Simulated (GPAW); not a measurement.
# Calculated records

```
Quasiparticle gap of InS (Pnnm) in GPAW
1.0
     4.44300    0.00000    0.00000
     0.00000   10.64200    0.00000
     0.00000    0.00000    3.94000
In S
4 4
Direct
  0.12500 0.12100 0.00000
  0.87500 0.87900 0.00000
  0.62500 0.37900 0.50000
  0.37500 0.62100 0.50000
  0.99500 0.35500 0.00000
  0.00500 0.64500 0.00000
  0.49500 0.14500 0.50000
  0.50500 0.85500 0.50000
# method: DFT, LDA, plane waves, PAW (and 1 further level or step)
# program: GPAW 26.7.0
# settings of one run: cutoff 450 eV, GPAW PAW setups 1.2.1 data release, 4×2×4 k-mesh, nbands 159
# cost: 4 runs, 5.3 min in all on 8 MPI ranks of Arm Neoverse V2, shared host (the runs of this entry)
# notes: The database entry behind the starting cell differs from later determinations by our own check (old, unrefined inner coordinates). The cell and positions come from the Crystallography Open Database and are kept as given unless a step says otherwise. Limits: no spin-orbit coupling. Only 3 of the mesh’s irreducible points were corrected, so a valley elsewhere could overtake. Bands and cutoff are finite, so the gap is not at the basis limit. The miss can reach some tenths of an eV and take either sign; the mesh is an error of its own. The 4×2×4 mesh is coarse for this cell, which bears on the long-range parts of exchange and screening.
# LDA gap: 0.51 eV, indirect
# G0W0 gap on the mesh: 1.81 eV
# G0W0 gap over the zone (rigid shift): 1.30 eV
# GW settings: 4×2×4 mesh, 149 bands, screening to 50 eV, Godby-Needs plasmon pole
# known limits: not at the basis limit; no spin-orbit coupling; coarse k mesh
```

[Paths, hosts, dates, memory and timing lines, banners, echoed tables and standing remarks are left out of the program output.]

[Logs are printed without paths, hosts, clocks, repeated set-up lines and the standing remarks that a program may print on its own settings, such as how far it seeks lower states.]

[Runs of the session that timed out or met a known fault of the program may be left out.]

[Hosts, paths, dates, database ids (printed as entryN), source tags and the programs' standing remarks are cut or masked in the printed files.]
